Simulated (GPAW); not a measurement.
**Collinear magnetic orders of Fe2B with GPAW**

A self-consistent run ends on one state, which hangs on the start. Several orders of Fe2B are started in GPAW and their energies compared.

Method: PBE; plane waves with GPAW's PAW setups, scalar-relativistic, in GPAW 26.7.0.

Experimental background.

For Fe2B, tetragonal CuAl2-type (quoted from earlier experiment), “Structural transformation and magnetic properties of (Fe0.7Co0.3)2B alloys doped with 5d elements: A combined first-principles and experimental study” (2021, arxiv:2104.13724) quotes earlier work: moment (total moment per 3d atom) about 1.9 μB [rounded literature value quoted in introduction; per 3d atom, temperature not stated].

The database entry behind the starting cell differs from later determinations by our own check (0.1 to 0.3 % short, probably kX units), so it need not match the best structure at ambient conditions.

### Step 1. The structure

Symmetry: I4/mcm, No. 140, tetragonal system. Conventional cell: a = 5.099 Å, b = 5.099 Å, c = 4.240 Å, α = 90.00°, β = 90.00°, γ = 90.00°. Fe has 4 B at 2.18 Å and 3 Fe at 2.41 to 2.43 Å nearest. Nearest to B lie 2 B at 2.12 Å and 8 Fe at 2.18 Å. Farther neighbours are not listed.

### Step 2. Start 1: ferro ++++

The parallel start comes first: it fits the smallest cell, keeps the most symmetry and shows whether parallel moments form.

order1.py reads:

```python
import json
import numpy as np
from ase import Atoms
from ase.parallel import paropen, parprint
from gpaw import GPAW

atoms = Atoms(['Fe', 'Fe', 'Fe', 'Fe', 'B', 'B'],
    cell=[[-2.5495, 2.5495, 2.12],
         [2.5495, -2.5495, 2.12],
         [2.5495, 2.5495, -2.12]],
    scaled_positions=[[0.167, 0.667, 0.834],
         [0.333, 0.167, 0.5],
         [0.833, 0.333, 0.166],
         [0.667, 0.833, 0.5],
         [0.75, 0.75, 0.0],
         [0.25, 0.25, 0.0]],
    pbc=True,
    magmoms=[2.8, 2.8, 2.8, 2.8, 0.0, 0.0])
atoms.calc = GPAW(mode={'name': 'pw', 'ecut': 700},
    xc='PBE',
    kpts={'size': (12, 12, 12), 'gamma': True},
    occupations={'name': 'fermi-dirac', 'width': 0.1},
    convergence={'density': 1e-05, 'energy': 1e-05},
    maxiter=200,
    txt='order1.txt')
e = atoms.get_potential_energy(force_consistent=True)
res = {'free_energy': e, 'energy_sigma0': atoms.get_potential_energy(), 'fermi_energy': atoms.calc.get_fermi_level()}
res['moments'] = atoms.get_magnetic_moments().tolist()
res['total'] = atoms.get_magnetic_moment()
parprint('site moments (muB):', np.round(res['moments'], 3))
parprint(f"total moment: {res['total']:.3f} muB")
parprint(f'free energy: {e:.6f} eV')
atoms.calc.write('order1.gpw')
with paropen('results.json', 'w') as f:
    json.dump(res, f)
```

Run with:

```sh
$ OMP_NUM_THREADS=1 mpirun -n 4 gpaw python order1.py > order1.log
```

Numbers of over 12 decimals in the logs are rounded to 6 here.

Output:

```text
site moments (muB): [ 1.965  1.965  1.965  1.965 -0.05  -0.05 ]
total moment: 7.503 muB
free energy: -51.416758 eV

--- order1.txt ---
Input parameters:
  mode=PW(ecut=700),
  convergence={'density': 1e-05, 'energy': 1e-05},
  kpts=MonkhorstPack(size=(12, 12, 12), gamma=True),
  maxiter=200,
  occupations=Occupations(name='fermi-dirac', width=0.1),
  xc=XC(name='PBE')

Diagonalizing LCAO Hamiltonian
Converting LCAO to pw mode

         B
        Fe    Fe

         B
            Fe    Fe

Atoms  # Å, Bohr magnetons
|   | symbol |         x |        y |        z |    initial magnetic moments |
|---|--------|-----------|----------|----------|-----------------------------|
| 0 |     Fe |  3.401033 | 0.851533 | 0.000000 | ( 0.0000,  0.0000,  2.8000) |
| 1 |     Fe |  0.851533 | 1.697967 | 0.000000 | ( 0.0000,  0.0000,  2.8000) |
| 2 |     Fe | -0.851533 | 1.697967 | 2.120000 | ( 0.0000,  0.0000,  2.8000) |
| 3 |     Fe |  1.697967 | 0.851533 | 2.120000 | ( 0.0000,  0.0000,  2.8000) |
| 4 |      B |  0.000000 | 0.000000 | 3.180000 | ( 0.0000,  0.0000,  0.0000) |
| 5 |      B |  0.000000 | 0.000000 | 1.060000 | ( 0.0000,  0.0000,  0.0000) |

Unit cell  # Å
| periodic |         x |         y |         z |  lengths |     angles |
|----------|-----------|-----------|-----------|----------|------------|
|      yes | -2.549500 |  2.549500 |  2.120000 | 4.182619 | 104.886585 |
|      yes |  2.549500 | -2.549500 |  2.120000 | 4.182619 | 104.886585 |
|      yes |  2.549500 |  2.549500 | -2.120000 | 4.182619 | 119.090267 |

Number of symmetries: 8

BZ-sampling:
  Number of BZ points: 1728
  Number of IBZ points: 242

  Monkhorst-Pack size: [12, 12, 12]
  Monkhorst-Pack shift: [0.041667, 0.041667, 0.041667]

K-points  # in reciprocal-cell coordinates
|     |                                coordinates |     weight |
|-----|--------------------------------------------|------------|
|   0 | ( -0.00000000,  -0.00000000,  -0.00000000) | 0.00057870 |
|   1 | (  0.08333333,  -0.08333333,  -0.00000000) | 0.00231481 |
|   2 | (  0.08333333,  -0.08333333,   0.08333333) | 0.00231481 |
|   3 | (  0.08333333,  -0.00000000,  -0.00000000) | 0.00462963 |
|   4 | (  0.08333333,   0.08333333,  -0.08333333) | 0.00115741 |
|   5 | (  0.16666667,  -0.16666667,  -0.08333333) | 0.00231481 |
|   6 | (  0.16666667,  -0.16666667,  -0.00000000) | 0.00231481 |
|   7 | (  0.16666667,  -0.16666667,   0.08333333) | 0.00231481 |
|   8 | (  0.16666667,  -0.16666667,   0.16666667) | 0.00231481 |
|   9 | (  0.16666667,  -0.08333333,  -0.08333333) | 0.00462963 |
| ... |                                            |            |
| 241 | (  0.50000000,   0.50000000,   0.50000000) | 0.00057870 |

Plane wave coefficients: 2346
Cutoff: 700.0 eV

Spin-components: 2 (collinear spins)
Bands:           34
Projectors:      34
Spin-degeneracy: 1
Datatype:        complex128

Parallelization:
  kpt:    4
  domain: 1
  band:   1

Density:
  Valence electrons: 38.0
  Components: 2
  Grid points: [27 27 27]
  Charge: 0.0  # |e|

Potential:
  Grid points: [27 27 27]

species:
  Fe:
    name:    Iron
    Z:       26.0
    valence: 8
    core:    18
    charge:  0.0  # [|e|]
    compensation charges:
      type: gauss
      rc: 0.33  # [Å]
      lmax: 2
    cutoffs:
      filter: 2.06  # [Å]
      core: 2.67  # [Å]
    projectors
    | kind |    occ | energy [eV] | rcut [Å] |
    |------|--------|-------------|----------|
    |   4s |  2.000 |      -5.291 |    1.164 |
    |   4p |  0.000 |      -1.326 |    1.058 |
    |   3d |  6.000 |      -7.505 |    1.058 |
    |    s |        |      21.920 |    1.164 |
    |    p |        |      25.885 |    1.058 |
    |    d |        |      19.706 |    1.058 |

    Using partial waves for Fe as LCAO basis

  B:
    name:    Boron
    Z:       5.0
    valence: 3
    core:    2
    charge:  0.0  # [|e|]
    compensation charges:
      type: gauss
      rc: 0.20  # [Å]
      lmax: 2
    cutoffs:
      filter: 1.14  # [Å]
      core: 1.38  # [Å]
    projectors
    | kind |    occ | energy [eV] | rcut [Å] |
    |------|--------|-------------|----------|
    |   2s |  2.000 |      -9.443 |    0.635 |
    |   2p |  1.000 |      -3.606 |    0.635 |
    |    s |        |      17.768 |    0.635 |
    |    p |        |      23.605 |    0.635 |
    |    d |        |       0.000 |    0.635 |

    Using partial waves for B as LCAO basis

Reference energy: -139816.797534  # eV

eigensolver:
  PPCG
  Converge bands: occupied
  niter=2

density mixing:
  MSR1-Mixer
  Pratt-step length: 0.05
  Maximum mixing coefficient: 0.75
  Old densities: 10
  SVD Regularization: 0.005
  Good broyden scale: 1.0
  Trust region scale: 1.0
  Backstep threshold: 4.0
  History deletion threshold: 6.0
  Fourier metric: weight=20.0, sigma=0.015

occupation numbers:
  Fermi-Dirac:
    width: 0.1000  # eV

poisson solver:
  ecut: 5600.0  # eV

xc functional:
  name: PBE with 2 nearest neighbor stencil

convergence criteria:
- Maximum integral of absolute [dens]ity change: 1e-05 electrons / valence electron
- Maximum [total energy] change in last 3 cyles: 1e-05 eV / valence electron
- Maximum integral of absolute [eigenst]ate change: 4e-08 eV^2 / valence electron
maximum number of iterations: 200

SCF iterations
|iter     |      energy | eigst |  dens |  magmom |
|---------|-------------|-------|-------|---------|
|iter:   1|  -51.461207 | +0.51 |       | +11.2218|
|iter:   2|  -51.233979 | -1.45 | -0.87 | +11.0940|
|iter:   3|  -51.083824 | -1.39 | -0.92 | +10.0688|
|iter:   4|  -51.193390 | -2.49 | -1.18 |  +9.4591|
|iter:   5|  -51.325714 | -2.59 | -1.35 |  +8.3101|
|iter:   6|  -51.339604 | -3.32 | -1.84 |  +7.6719|
|iter:   7|  -51.340932 | -4.04 | -2.21 |  +7.4979|
|iter:   8|  -51.340991 | -4.36 | -2.50 |  +7.4951|
|iter:   9|  -51.340975c| -5.56 | -3.15 |  +7.4978|
|iter:  10|  -51.340922c| -6.08 | -3.45 |  +7.5022|
|iter:  11|  -51.340907c| -7.02 | -4.09 |  +7.5033|
|iter:  12|  -51.340903c| -7.61c| -4.67 |  +7.5033|
|iter:  13|  -51.340902c| -8.23c| -5.24c|  +7.5032|

Converged in 13 steps
Energy contributions relative to reference atoms: (reference = -139816.797534)

Energy contributions:
  Kinetic:          32.467134
  Coulomb:         -27.314100
  Zero:              0.458565
  External:          0.000000
  Xc:              -56.876645
  Entropy:          -0.151712
  Spinorbit:         0.000000
  ----------------------------
  Free energy:     -51.416758
  Extrapolated:    -51.340902

dipole moment: (-7.849050, -7.849050, 6.526681)  # |e|*Ang

Total magnetic moment: (0.000000, 0.000000, 7.503175)

Local magnetic moments
|        x |        y |         z |
|----------|----------|-----------|
| 0.000000 | 0.000000 |  1.965059 |  # Fe   0
| 0.000000 | 0.000000 |  1.965059 |  # Fe   1
| 0.000000 | 0.000000 |  1.965059 |  # Fe   2
| 0.000000 | 0.000000 |  1.965059 |  # Fe   3
| 0.000000 | 0.000000 | -0.049730 |  # B    4
| 0.000000 | 0.000000 | -0.049730 |  # B    5

Fermi level: 11.216
Eigenvalues  # (at kpt = [-0.000, -0.000, -0.000])
| band index |      eig [eV] | occ [0-1] |      eig [eV] | occ [0-1] |
|------------|---------------|-----------|---------------|-----------|
|          0 |        -0.948 |     1.000 |        -0.957 |     1.000 |
|        ... |               |           |               |           |
|         10 |         7.558 |     1.000 |         8.735 |     1.000 |
|         11 |         7.890 |     1.000 |         9.128 |     1.000 |
|         12 |         8.754 |     1.000 |        10.532 |     0.999 |
|         13 |         8.865 |     1.000 |        10.808 |     0.983 |
|         14 |         9.229 |     1.000 |        11.042 |     0.851 |
|         15 |         9.372 |     1.000 |        11.426 |     0.109 |
|         16 |         9.372 |     1.000 |        11.426 |     0.109 |
|         17 |         9.609 |     1.000 |        11.758 |     0.004 |
|         18 |        10.188 |     1.000 |        12.095 |     0.000 |
|         19 |        10.188 |     1.000 |        12.095 |     0.000 |
|         20 |        10.611 |     0.998 |        12.756 |     0.000 |
|         21 |        11.588 |     0.024 |        13.604 |     0.000 |
|         22 |        12.667 |     0.000 |        14.180 |     0.000 |
|         23 |        12.667 |     0.000 |        14.180 |     0.000 |
|         24 |        14.163 |     0.000 |        15.241 |     0.000 |
|         25 |        14.163 |     0.000 |        15.241 |     0.000 |
|        ... |               |           |               |           |
|         33 |        22.226 |     0.000 |        22.023 |     0.000 |

No gap
No difference between direct/indirect transitions
```

It took 8.4 min on 4 MPI ranks of Arm Neoverse N1, shared host; peak memory 1.6 GiB; 34 min of CPU time.

Spin moment in the augmentation sphere by atom:

```csv
atom,spin moment in the augmentation sphere (μB)
Fe1,1.97
Fe2,1.97
Fe3,1.97
Fe4,1.97
B5,-0.05
B6,-0.05
```

This step gave:

* magnetization: 7.503 μB
* final state: ferromagnetic

After 13 cycles the largest moment stands at 1.97 μB.

(Continued in part 2 of 2.)

[Logs and program files are shortened in this print: banners, set-up blocks, solver, clock and traceback lines can be left out without a mark of their own.]

[Logs are printed without paths, hosts, clocks, repeated set-up lines and the standing remarks that a program may print on its own settings, such as how far it seeks lower states.]

[Hosts, paths, dates, database ids (printed as entryN), source tags and the programs' standing remarks are cut or masked in the printed files.]

[Where a cell is said to come from a database of computed structures, the database is the Materials Project.]
